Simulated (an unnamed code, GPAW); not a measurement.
# Dielectric function and optical constants of BaHg2N2 (model structure), part 2 of 2

Aim: the dielectric function of BaHg2N2 (model structure), and the optical constants that follow from it. The cell was made here by substitution or stacking, whether or not such a phase is known. It was built so: All Cd replaced by Hg and P replaced by N in the P-3m1 structure of BaCd2P2. The cell is first relaxed with the unnamed code.

GPAW 26.7.0; DFT, RPBE, plane-wave PAW (GPAW data sets), scalar-relativistic, RPA, optical limit.

So far. Step 3 (Ground state): There are states at the Fermi level within the smearing, so the occupations stay smeared and the carriers get a Drude term.

### Step 5. Dielectric function, RPA (continued)

The loss function −Im 1/ε at q → 0 has structure finer than the step of the table below, so its rows give means over 0.5 eV, whole bins alone (the curve runs from 0.305 to 23.0 eV). Peaks (eV: height): E ∥ x 10.10: 0.638, 13.00: 1.10, 19.33: 0.878; E ∥ z 13.43: 1.10, 14.49: 1.04, 15.73: 1.01, 18.27: 0.821.

Sum at mesh points, not converged in k. The loss function −Im 1/ε at q → 0 by energy loss; means over each step:

```
energy loss (eV)   E ∥ x   E ∥ z
             1.0  0.0500  0.0390
             1.5  0.0586  0.0538
             2.0  0.0943  0.0868
             2.5  0.0916   0.106
             3.0   0.107   0.110
             3.5   0.112   0.142
             4.0   0.117   0.145
             4.5   0.144   0.141
             5.0   0.168   0.119
             5.5   0.204   0.173
             6.0   0.226   0.169
             6.5   0.249   0.180
             7.0   0.272   0.179
             7.5   0.269   0.205
             8.0   0.273   0.291
             8.5   0.331   0.363
             9.0   0.395   0.346
             9.5   0.400   0.368
            10.0   0.606   0.460
            10.5   0.558   0.521
            11.0   0.524   0.604
            11.5   0.696   0.602
            12.0   0.886   0.629
            12.5   0.961   0.790
            13.0    1.06   0.949
            13.5    1.02    1.02
            14.0    1.01   0.931
            14.5   0.867   0.968
            15.0   0.827   0.867
            15.5   0.727   0.875
            16.0   0.740   0.829
            16.5   0.712   0.775
            17.0   0.686   0.714
            17.5   0.603   0.722
            18.0   0.607   0.796
            18.5   0.645   0.809
            19.0   0.743   0.733
            19.5   0.828   0.721
            20.0   0.784   0.714
            20.5   0.739   0.713
            21.0   0.726   0.734
            21.5   0.743   0.716
            22.0   0.821   0.753
            22.5   0.804   0.789
```

The Im ε, E ∥ x has structure finer than the step of the table below, so its rows give means over 0.5 eV, whole bins alone (the curve runs from 0.305 to 23.0 eV). Peaks (eV: height): without local fields 0.52: 18.7, 0.75: 18.5, 0.88: 19.5, 1.18: 14.4, 1.73: 16.7, 2.55: 10.4; with local fields 0.52: 18.2, 0.75: 17.9, 0.88: 19.1, 1.18: 13.8, 1.73: 15.9, 2.59: 9.88.

Sum at mesh points, not converged in k. Table of Im ε, E ∥ x by photon energy; means over each step:

```
photon energy (eV)  without local fields  with local fields
               1.0                  14.9               14.4
               1.5                  12.3               11.4
               2.0                  9.97               9.69
               2.5                  8.61               8.20
               3.0                  8.01               7.51
               3.5                  7.70               7.19
               4.0                  8.03               7.98
               4.5                  6.82               6.91
               5.0                  5.90               5.92
               5.5                  5.49               4.92
               6.0                  4.98               4.42
               6.5                  4.52               4.02
               7.0                  4.22               3.68
               7.5                  4.63               3.71
               8.0                  4.36               3.60
               8.5                  3.16               2.88
               9.0                  2.53               2.45
               9.5                  2.14               2.29
              10.0                  1.57               1.57
              10.5                  1.87               1.80
              11.0                  1.83               1.84
              11.5                  1.37               1.37
              12.0                  1.15               1.12
              12.5                  1.15               1.04
              13.0                  1.08              0.912
              13.5                  1.09              0.891
              14.0                  1.15              0.812
              14.5                  1.44              0.830
              15.0                  1.38              0.805
              15.5                  1.60              0.853
              16.0                  1.49              0.885
              16.5                  1.51              0.870
              17.0                  1.41              0.843
              17.5                  1.47              0.905
              18.0                  1.62               1.04
              18.5                  1.66               1.10
              19.0                  1.55               1.11
              19.5                  1.18              0.896
              20.0                 0.978              0.892
              20.5                 0.828              0.894
              21.0                 0.794              0.955
              21.5                 0.888               1.03
              22.0                 0.825              0.976
              22.5                 0.732               1.01
```

Optical constants at common wavelengths, from n + ik = √ε:

```
wavelength (nm)   n x    k x  R (%) x  1/α x   n z    k z  R (%) z   1/α z
           1550  4.00  1.970     44.6  63 nm  3.40  1.057     33.6  117 nm
           1064  3.53  1.941     41.9  44 nm  3.62  1.145     36.1   74 nm
            800  3.20  1.403     34.7  45 nm  3.30  1.019     32.4   62 nm
            532  2.60  1.479     31.3  29 nm  2.59  1.368     29.8   31 nm
            450  2.39  1.664     33.0  22 nm  2.25  1.377     27.7   26 nm
            248  1.89  1.572     30.1  13 nm  2.43  1.239     26.9   16 nm
            193  1.41  1.473     29.3  10 nm  1.68  1.290     24.1   12 nm
```

A polished face would reflect 31 % of daylight and look faintly pink-red (CIE x = 0.328, y = 0.328 under D65).

### Step 6. What came out

In words: At this level (RPBE, RPA) BaHg2N2 is a metal. The mesh is too coarse to trust the carriers' weight, the reflectivity or the colour to better than tens of per cent. The cell grew by 13.2 % in volume. A polished face would reflect 31 % of daylight and look faintly pink-red (CIE x = 0.328, y = 0.328 under D65). The carriers' damping of 0.1 eV is typed, not computed; it shapes the response at the lowest energies. Spin-orbit coupling is left out although heavy atoms are present. The curves end at 23 eV, about where the summed bands run out. The cell grew by 13 % in the relaxation, which can come from the guessed start or, where layers or molecules are weakly bound, from the missing dispersion term; a larger cell lowers ε. In this version of GPAW the matrix elements of the optical limit are incomplete, which can lower ε − 1 by up to a tenth where first-row anions or d states rule, and shift it by more in d metals. GPAW's carrier term has the form −ωp²/(ω + i·rate)², which damps like twice the rate and fails at low energy, so the curves leave the lowest energies out. The sum runs over mesh points 0.15 Å⁻¹ apart with no interpolation, so peaks are partly noise of the mesh, and the Drude plasma energy, a sum over the Fermi surface, isn't converged.

Wall times in the study that this comes from, which may hold more runs than are used here (RPBE, BaHg2N2, 5 atoms), on 1 thread of Arm Neoverse V1, shared host:

| program | run | k-mesh | cutoff | wall time |
| --- | --- | --- | --- | --- |
| unnamed code | cell relaxation | 7×7×4 | 420 eV | 53 s |

Each time is that of one step. Some steps read the files of earlier runs, which need not all be listed here.

[Machine, clock and banner lines and Python warnings are left out of the logs.]

[Logs are printed without paths, hosts, clocks, repeated set-up lines and the standing remarks that a program may print on its own settings, such as how far it seeks lower states.]

[Hosts, paths, dates, database ids (printed as entryN), source tags and the programs' standing remarks are cut or masked in the printed files.]
